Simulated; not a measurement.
# Te_O in SnO2 (P4_2/mnm): charge-transition levels and formation energies

Wanted: the transition levels of a substitutional impurity in SnO2 (P4_2/mnm), from a cell of 72 host atoms with 1 O taken out and 1 Te put in.

Calculated with an electronic-structure code; place-levels on r2SCAN runs: charge-transition levels and formation energies with image-charge correction and potential alignment at the atomic sites; PAW set soft_1.

**Measured values to reproduce.**

“Study on the Photocatalytic Properties of Flower-Shaped SnO2” (2022, pmc:9565917) quotes from earlier work for SnO2, rutile (bulk crystal): band gap (experimental gap quoted from earlier work) 3.6 eV [literature value quoted in passing in the paper's theory part; sample, method and …].

This is a report of a sequence of runs, with most program output left out.

## (1) The starting structure

The cell holds 72 atoms: 24 Sn, 47 O and 1 Te. Cell: a = 9.516 Å, b = 9.516 Å, c = 9.602 Å, α = 90.0°, β = 90.0°, γ = 90.0°. It derives from SnO2 (space group P4_2/mnm). Nearest the centre at fractional (0.403, 0.597, 0.500): Te28 at 0.00 Å, Sn25 at 2.06 Å, Sn62 at 2.07 Å, Sn68 at 2.07 Å, O45 at 2.61 Å, O65 at 2.92 Å, O71 at 2.92 Å, O30 at 2.92 Å.

Known beforehand: the electronic dielectric constant, (4.60, 4.60, 4.91), and the static one, (13.48, 13.48, 10.42), from a response run on this crystal (DFPT, PBEsol) at that run's own cell.

The cell's shortest repeat is 9.5 Å.

## (2) The runs of each charge state

Levels follow from differences of total energies between charge states, each relaxed by itself.

Each atom starts 0.05 Å or so off its site in a random direction: a symmetric start keeps its symmetry, and would miss off-centre moves and Jahn–Teller distortions. Forces are taken at one point at (¼, ¼, ¼). The cell holds 1 electron more than the neutral one, with a uniform background that keeps it neutral on the whole. The electron count is odd, so at least one spin is unpaired; this run locks the moment at 1 μB.

The sampling was tested on the host first: at the k-points planned (1x1x1 shifted 0.25 0.25 0.25) its energy lies 0.000 eV an atom from the dense-mesh value, under the bound of 0.02 eV set for this test; that bounds the host's error, not the defect's.

One state's input; the others differ in charge, spin, start and seed, and in occupations where the table says so.

Contents of qm1_M1.relax/input.yaml:

```yaml
crystal:
  lattice:
    - [9.51550307, 0.0, 0.0]
    - [0.0, 9.51550307, 0.0]
    - [0.0, 0.0, 9.60204439]
  atoms:
    - { symbol: Sn, position: [0.25, 0.25, 0.16666667] }
    - { symbol: Sn, position: [0.0, 0.0, 0.0] }
[... 4 atom lines left out ...]
    - { symbol: Sn, position: [0.25, 0.25, 0.5] }
[... 1 atom line left out ...]
    - { symbol: O, position: [0.09702862, 0.40297138, 0.5] }
[... 2 atom lines left out ...]
    - { symbol: O, position: [0.34702862, 0.34702862, 0.33333333] }
[... 5 atom lines left out ...]
    - { symbol: O, position: [0.34702862, 0.34702862, 0.66666667] }
    - { symbol: Sn, position: [0.25, 0.75, 0.16666667] }
[... 2 atom lines left out ...]
    - { symbol: O, position: [0.40297138, 0.59702862, 0.16666667] }
[... 2 atom lines left out ...]
    - { symbol: Sn, position: [0.25, 0.75, 0.5] }
[... 2 atom lines left out ...]
    - { symbol: Te, position: [0.40297138, 0.59702862, 0.5] }
    - { symbol: O, position: [0.15297138, 0.65297138, 0.33333333] }
    - { symbol: O, position: [0.34702862, 0.84702862, 0.33333333] }
[... 3 atom lines left out ...]
    - { symbol: O, position: [0.40297138, 0.59702862, 0.83333333] }
    - { symbol: O, position: [0.15297138, 0.65297138, 0.66666667] }
    - { symbol: O, position: [0.34702862, 0.84702862, 0.66666667] }
[... 8 atom lines left out ...]
    - { symbol: O, position: [0.59702862, 0.40297138, 0.5] }
[... 15 atom lines left out ...]
    - { symbol: Sn, position: [0.75, 0.75, 0.5] }
    - { symbol: Sn, position: [0.5, 0.5, 0.33333333] }
    - { symbol: O, position: [0.59702862, 0.90297138, 0.5] }
[... 1 atom line left out ...]
    - { symbol: O, position: [0.65297138, 0.65297138, 0.33333333] }
[... 2 atom lines left out ...]
    - { symbol: Sn, position: [0.5, 0.5, 0.66666667] }
[... 2 atom lines left out ...]
    - { symbol: O, position: [0.65297138, 0.65297138, 0.66666667] }
    - { symbol: O, position: [0.84702862, 0.84702862, 0.66666667] }
  host:
    repeats: [2, 2, 3]
    atoms:
      - { symbol: Sn, position: [0.5, 0.5, 0.5] }
      - { symbol: Sn, position: [0.0, 0.0, 0.0] }
      - { symbol: O, position: [0.19405723, 0.80594277, 0.5] }
      - { symbol: O, position: [0.80594277, 0.19405723, 0.5] }
      - { symbol: O, position: [0.30594277, 0.30594277, 0.0] }
      - { symbol: O, position: [0.69405723, 0.69405723, 0.0] }
total_charge: -1
basis:
  ecutwfc: 500
  xc_grid: 2
hamiltonian:
  xc: r2scan
  pseudopotentials: { kind: paw, paw: { folder: soft_1 } }
kpoints:
  mp_grid: { grid: [1, 1, 1], shift: [0.25, 0.25, 0.25] }
magnetization:
  spin_polarized: true
  initial_magnetization: 1
  spin_locking: { lock_magnetization: hard }
scf:
  occupations: { method: fixed }
  max_iter: 60
output:
  forces: true
  charged_corrections:
    epsilon: [4.6, 4.6, 4.91]
    static_epsilon: [13.48, 13.48, 10.42]
    defect_position: [0.402971, 0.597029, 0.5]
relax:
  f_tol: 0.02
  max_steps: 80
  random_displacement: { amplitude: 0.05, seed: 1165 }
checkpoint:
  write: "../qm1_M1.relax.run"
  compress: false
  write_wavefunctions: true
  write_every: 100000
```

On the command line:

```console
dft run input.yaml --threads 4 --pin off --max-ram 15073MiB --backend cpu --events-out ev --progress --plain --runs-dir out
```

The relaxed structure is kept and the sampling changed to a 2×2×2 shifted mesh.

The run of this state that the levels use, under r2SCAN:

Contents of qm1_M1.point/input.yaml:

```yaml
crystal:
  checkpoint: "../qm1_M1.relax.run"
  host: checkpoint
total_charge: -1
basis:
  ecutwfc: 500
  xc_grid: 2
hamiltonian:
  xc: r2scan
  pseudopotentials: { kind: paw, paw: { folder: soft_1 } }
kpoints:
  mp_grid: { grid: [2, 2, 2], shift: [0.5, 0.5, 0.5] }
magnetization:
  spin_polarized: true
  initial_magnetization: 1
  spin_locking: { lock_magnetization: hard }
scf:
  occupations: { method: fermi_dirac, width: 0.01 }
  max_iter: 60
output:
  forces: true
  eigenvalues: true
  charged_corrections:
    epsilon: [4.6, 4.6, 4.91]
    static_epsilon: [13.48, 13.48, 10.42]
    defect_position: [0.402971, 0.597029, 0.5]
  eigenstates: { localisation: true }
  populations: true
  efg: {}
  band_densities: [{ bands: [v1, v1] }, { bands: [c1, c1] }]
  write_density: true
  write_potential: true
  volumetric_format: npy
checkpoint:
  read: "../qm1_M1.relax.run"
  write: "../qm1_M1.point.run"
  compress: false
  write_wavefunctions: false
  write_every: 100000
```

Relaxations under r2SCAN at one point at (¼, ¼, ¼); times on 4 threads of Arm Neoverse V1, shared host:

| charge | moment (μB) | occupations | outcome | steps | largest displacement against the far atoms (Å) | time |
| --- | --- | --- | --- | --- | --- | --- |
| −1 | 1 | fixed | converged | 18 | 1.01 | 20 min |
| 0 | 0 | fixed | converged | 23 | 1.00 | 13 min |
| +1 | 1 | fixed | converged | 21 | 1.18 | 23 min |

Single points under r2SCAN at a 2×2×2 shifted mesh; times on 4 threads of Arm Neoverse V1, shared host:

| charge | moment (μB) | occupations | outcome | time |
| --- | --- | --- | --- | --- |
| −1 | 1 | fermi-dirac | converged | 8.2 min |
| 0 | 0 | fermi-dirac | converged | 3.6 min |
| +1 | 1 | fermi-dirac | converged | 7.7 min |

Distances (Å) from Te28 to the nearest atoms after relaxation with r2SCAN:

| charge | moment (μB) | 1. | 2. | 3. | 4. | 5. | 6. |
| --- | --- | --- | --- | --- | --- | --- | --- |
| −1 | 1 | Sn 2.60 | O 2.61 | O 2.61 | Sn 2.63 | Sn 2.63 | O 2.91 |
| 0 | 0 | Sn 2.59 | O 2.60 | O 2.62 | Sn 2.63 | Sn 2.63 | O 2.89 |
| +1 | 1 | O 2.35 | O 2.50 | Sn 2.61 | Sn 2.66 | Sn 2.70 | O 2.84 |

## (3) Levels against the band edges, r2SCAN

A charged cell interacts with its images and the background, and its potential has another zero than the host's. place-levels removes the first by a point-charge model, screened by the static dielectric constant since the ions have relaxed around the charge, and the second by comparing potentials at atoms far from the defect.

The host is a run of the defect-free crystal in the same cutoffs, grids and k-points, so that basis and sampling errors cancel in part in the differences. The host is run in a cell of 6 atoms on a matching mesh. Its band edges are searched through the zone by a band path, so the gap is smaller than, or equal to, that on the mesh. Chemical potentials are energies per atom of O (O2 molecule) and Te (trigonal tellurium), run with the same functional and cutoff.

Contents of levels.point.yaml:

```yaml
host:
  run: host.point.run
states: [qm1_M1.point.run, q0.point.run, qp1_M1.point.run]
geometry_from:
  qm1_M1.point.run: qm1_M1.relax.run
  q0.point.run: q0.relax.run
  qp1_M1.point.run: qp1_M1.relax.run
  host.point.run: host.relax.run
chemical_potentials:
  O:
    energy: -565.989614
    dataset: <sha256 of the dataset>
  Te:
    energy: -6994.903559
    dataset: <sha256 of the dataset>
epsilon: [4.6, 4.6, 4.91]
static_epsilon: [13.48, 13.48, 10.42]
vertical:
  - { from: qm1_M1.point.run, to: qm1_M1.point_neutral.run }
  - { from: qp1_M1.point.run, to: qp1_M1.point_neutral.run }
```

On the command line:

```console
dft place-levels levels.point.yaml -- --threads 4 --pin off --max-ram 15073MiB
```

It took 0.45 s on 4 threads of Arm Neoverse V1, shared host.

Levels between the charges placed, in eV above the valence top:

|  | gap (eV) | (+1/0) | (0/−1) |
| --- | --- | --- | --- |
| r2SCAN | 1.80 | 1.57 | 1.81 |

Corrections by state:

| charge | moment (μB) | image terms and alignment (eV) | band filling (eV) | ε used | over the lowest of its charge, as the program ranks them, band filling apart (eV) |
| --- | --- | --- | --- | --- | --- |
| +1 | 1.0 | 0.542 | - | principal values (10.42, 13.48, 13.48) | 0.000 |
| 0 | 0.0 | 0.000 | - | - | 0.000 |
| −1 | 1.0 | -0.322 | -1.274 | principal values (10.42, 13.48, 13.48) | 0.000 |

The charged structures listed were also run neutral, and place-levels reads from each pair, by the potential or the spins, how wide the charge is by which they differ; that can be the carrier of either run.

| charge | rms radius (Å) | spread where it is widest against the cell (Å) | wide from (Å) | reading |
| --- | --- | --- | --- | --- |
| +1 | 2.7 | 1.83 | 1.65 | wide |
| −1 | 5.8 | 3.64 | 1.65 | wide |

The neutral runs of these pairs need not share the spin of the lowest neutral state, and very wide values only mean spread over the cell.

From the program's caveats on the states, each cut to its opening words:

- charge +1 (1 μB): it parts from the run at its places by a charge that spreads by about 1.8 Å along one vector (1.6 Å or more is wide), by the spins about the atoms, where the [...]
- charge +1 (1 μB): its alignment with the host at atomic sites is doubtful: the mean over the far sites moves by -0.1046 eV from their farther parts to their nearer, more than [...]
- charge +1 (1 μB): its displacements don't fall off away from the defect: farther atoms stand 0.061 Å off the host's places
- charge +1 (1 μB), −1 (1 μB): flagged: stability check not made
- charge 0: its alignment with the host at atomic sites is doubtful: the mean over the far sites moves by -0.0937 eV from their farther parts to their nearer, more than [...]
- charge 0: its displacements don't fall off away from the defect: farther atoms stand 0.05 Å off the host's places
- charge −1 (1 μB): it parts from the run at its places by a charge that spreads by about 3.6 Å along one vector (1.6 Å or more is wide), by its potential at epsilon [4.6, 4.6, [...]
- charge −1 (1 μB): a band-filling correction moves a carrier to the host's band edge, which changes its energy by -1.274 eV
- charge −1 (1 μB): its alignment with the host at atomic sites is doubtful: the mean over the far sites moves by -0.1176 eV from their farther parts to their nearer, more than [...]
- charge −1 (1 μB): its displacements don't fall off away from the defect: farther atoms stand 0.052 Å off the host's places

The host's formation energy from the elements is -1.867 eV per atom; it sets how far the chemical potentials can move.

Limit set by the element alone; other compounds of these elements are not counted. Chemical potentials from the elements' reference states: O 0.00 eV, Sn -5.60 eV, Te 0.00 eV. Formation energy by charge state (O-rich; gap 1.80 eV):

| charge | at valence top (eV) | at conduction bottom (eV) | correction included (eV) |
| --- | --- | --- | --- |
| +1 | 7.15 | 8.94 | 0.54 |
| 0 | 8.72 | 8.72 | 0.00 |
| −1 | 10.53 | 8.74 | -1.60 |

Fermi level (eV), lowest formation energy (eV) and a bar from the least value:
```
     0.00       7.15 
     0.16       7.31 ###
     0.33       7.47 ######
     0.49       7.64 #########
     0.65       7.80 ############
     0.82       7.96 ################
     0.98       8.13 ###################
     1.14       8.29 ######################
     1.31       8.45 #########################
     1.47       8.62 ############################
     1.63       8.72 ##############################
     1.80       8.72 ##############################
```

Limit set by the element alone; other compounds of these elements are not counted. Chemical potentials from the elements' reference states: Sn 0.00 eV, O -2.80 eV, Te 0.00 eV. Formation energies (Sn-rich), with the Fermi level at the valence top and at the conduction bottom (gap 1.80 eV):

| charge | at valence top (eV) | at conduction bottom (eV) | correction included (eV) |
| --- | --- | --- | --- |
| +1 | 4.35 | 6.14 | 0.54 |
| 0 | 5.92 | 5.92 | 0.00 |
| −1 | 7.73 | 5.94 | -1.60 |

```json
{"Fermi level (eV)": "0.00", "lowest formation energy (eV)": "4.35"}
{"Fermi level (eV)": "0.16", "lowest formation energy (eV)": "4.51"}
{"Fermi level (eV)": "0.33", "lowest formation energy (eV)": "4.67"}
{"Fermi level (eV)": "0.49", "lowest formation energy (eV)": "4.84"}
{"Fermi level (eV)": "0.65", "lowest formation energy (eV)": "5.00"}
{"Fermi level (eV)": "0.82", "lowest formation energy (eV)": "5.16"}
{"Fermi level (eV)": "0.98", "lowest formation energy (eV)": "5.33"}
{"Fermi level (eV)": "1.14", "lowest formation energy (eV)": "5.49"}
{"Fermi level (eV)": "1.31", "lowest formation energy (eV)": "5.65"}
{"Fermi level (eV)": "1.47", "lowest formation energy (eV)": "5.82"}
{"Fermi level (eV)": "1.63", "lowest formation energy (eV)": "5.92"}
{"Fermi level (eV)": "1.80", "lowest formation energy (eV)": "5.92"}
```

## (4) Effect of the sampling

The relaxations' own energies give the levels at their sampling, for comparison.

Contents of levels.relax_mesh.yaml:

```yaml
host:
  run: host.relax.run
states: [qm1_M1.relax.run, q0.relax.run, qp1_M1.relax.run]
chemical_potentials:
  O:
    energy: -565.989614
    dataset: <sha256 of the dataset>
  Te:
    energy: -6994.903559
    dataset: <sha256 of the dataset>
```

On the command line:

```console
dft place-levels levels.relax_mesh.yaml -- --threads 4 --pin off --max-ram 15073MiB
```

Wall time 0.15 s (4 threads).

Levels between neighbouring charges, in eV above the valence top:

|  | gap (eV) | (+1/0) | (0/−1) |
| --- | --- | --- | --- |
| one point at (¼, ¼, ¼) | 1.80 | 1.58 | 1.81 |
| a 2×2×2 shifted mesh | 1.80 | 1.57 | 1.81 |

Going from one point at (¼, ¼, ¼) to a 2×2×2 shifted mesh moves the levels that carry no band-filling term by up to 0.01 eV and formation energies against the elements by up to 0.01 eV; band-filling terms, which differ between samplings, are in these energies.

## (5) Outcome

- gap of the host: 1.80 eV (r2SCAN)
- level (plus 1/0): 1.57 eV above the valence top
- level (0/minus 1): 1.81 eV above the valence top, past the conduction bottom (3.09 eV above the valence top without the band-filling term)
- lowest of the charges placed, just above the valence top (0.02 eV): +1
- lowest of the charges placed, just below the conduction bottom (0.02 eV): 0
- lowest formation energy at mid-gap of the charges run, O-rich: 8.04 eV
- lowest formation energy at mid-gap of the charges run, Sn-rich: 5.24 eV

Of the charges placed (−1, 0 and +1), the lowest changes at 1.57 eV (+1/0) above the valence top, in a gap of 1.80 eV. (+1/0) lies nearer to a band edge than the share of the finite-size correction in it (0.54 eV), and that correction holds for a localised charge alone. Charges above +1 were not placed, so these runs say nothing of levels that involve them. States placed: +1 at 1 μB; 0 at 0 μB; −1 at 1 μB. Other spin states or structures, where not listed, weren't placed. The program finds carriers beyond a band edge of the host and adds a band-filling term at charge −1 (-1.27 eV); steps to such a charge show no bound level, and a defect level inside a band would be read the same way. At charge −1 and 0 the atom put in ends up to 0.8 Å from its starting place, so the name tells the start alone and the levels can join different sites. Te is taken at its element; compounds, which aren't counted here, bound the chemical potentials and would shift these formation energies. Going from one point at (¼, ¼, ¼) to a 2×2×2 shifted mesh moves the levels that carry no band-filling term by up to 0.01 eV and formation energies against the elements by up to 0.01 eV; band-filling terms, which differ between samplings, are in these energies. The program doubts the alignment of potentials for at least one state, a sign that the cell is small. Keep in mind: r2SCAN makes the gap too small and tends to spread out bound carriers; where a gas molecule sets a chemical potential or the host's formation energy, its binding is uncorrected; spin–orbit coupling, which can matter with heavy atoms, is left out.

Computed beside measured:

| quantity | measured | r2SCAN |
| --- | --- | --- |
| band gap (least gap of the host) (eV) | 3.6 | 1.80 (-1.80 eV) |

Measured values from pmc:9565917 (2022).

How well it matches: The band gap is off by -1.80 eV. Local and semilocal functionals usually give gaps below the measured ones. Spin-orbit coupling, left out here, can change the gap with such heavy elements. Zero-point and thermal motion shift the measured gap.

[Logs are printed without paths, hosts, clocks, repeated set-up lines and the standing remarks that a program may print on its own settings, such as how far it seeks lower states.]

[Hosts, paths, dates, database ids (printed as entryN), source tags and the programs' standing remarks are cut or masked in the printed files.]

[Where a table of states has a column of steps, it counts the stored structures, which are thinned; the runs took as many ionic steps or more.]

[A defect's name tells the site on which it was built; relaxed atoms can leave that site.]

[For some hosts the program warned that the k-mesh of the response run may be too coarse for force constants and the static dielectric constant; such warnings are not shown here.]
